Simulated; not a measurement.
G0W0 rungs for GeS (Pnma).

Symmetry: Pnma, No. 62, orthorhombic system. The conventional cell has a = 10.481 Å, b = 3.646 Å, c = 4.299 Å, α = 90.00°, β = 90.00°, γ = 90.00°. Ge has 3 S at 2.44 to 2.45 Å nearest. Nearest to S lie 3 Ge at 2.44 to 2.45 Å. Farther neighbours and most contacts between anions are not listed.

```
Ge S
1.0
    10.48100    0.00000    0.00000
     0.00000    3.64600    0.00000
     0.00000    0.00000    4.29900
Ge S
4 4
Direct
  0.12210 0.25000 0.12770
  0.37790 0.75000 0.62770
  0.62210 0.25000 0.37230
  0.87790 0.75000 0.87230
  0.84950 0.25000 0.50230
  0.65050 0.75000 0.00230
  0.34950 0.25000 0.99770
  0.15050 0.75000 0.49770
```

The cell and positions come from the Crystallography Open Database and are kept as given unless a step says otherwise. PAW set soft_2, made with PBE.

Runs so far (start PBE, default PAW files, 2×4×4 mesh). Times are wall times on 1 × NVIDIA H100 80GB HBM3 (shared by 6 runs) with 2 threads of AMD EPYC 7R13 (Zen 3), shared host, good to a factor of about two.

```csv
bands summed,cutoff (eV),gap on the mesh (eV),time
213,60,1.419,14 s
530,120,1.529,30 s
```

**Question.** What should the next rung give, with 1095 bands and screening to 200 eV, and where is the limit?

The error falls about as one over the bands when the cutoff rises with them. A line through the two highest rungs given predicts 1.567 eV; the run gave 1.600 eV, a miss of 0.033 eV, so the law fails here: the steps don't follow it yet. The two highest rungs put the limit near 1.667 eV, the pair below near 1.602 eV; neither can be trusted until a further rung is run.

Gaps are over the mesh's points; an edge off the mesh would be missed. Limits: not at the basis limit; no spin-orbit coupling; coarse k mesh.

[Paths, hosts, dates, memory and timing lines, banners, echoed tables and standing remarks are left out of the program output.]

[Logs are printed without paths, hosts, clocks, repeated set-up lines and the standing remarks that a program may print on its own settings, such as how far it seeks lower states.]

[Runs of the session that timed out or met a known fault of the program may be left out.]

[Cells called generated may have been cut or substituted from an entry of the Crystallography Open Database or the Materials Project.]

[Hosts, paths, dates, database ids (printed as entryN), source tags and the programs' standing remarks are cut or masked in the printed files.]
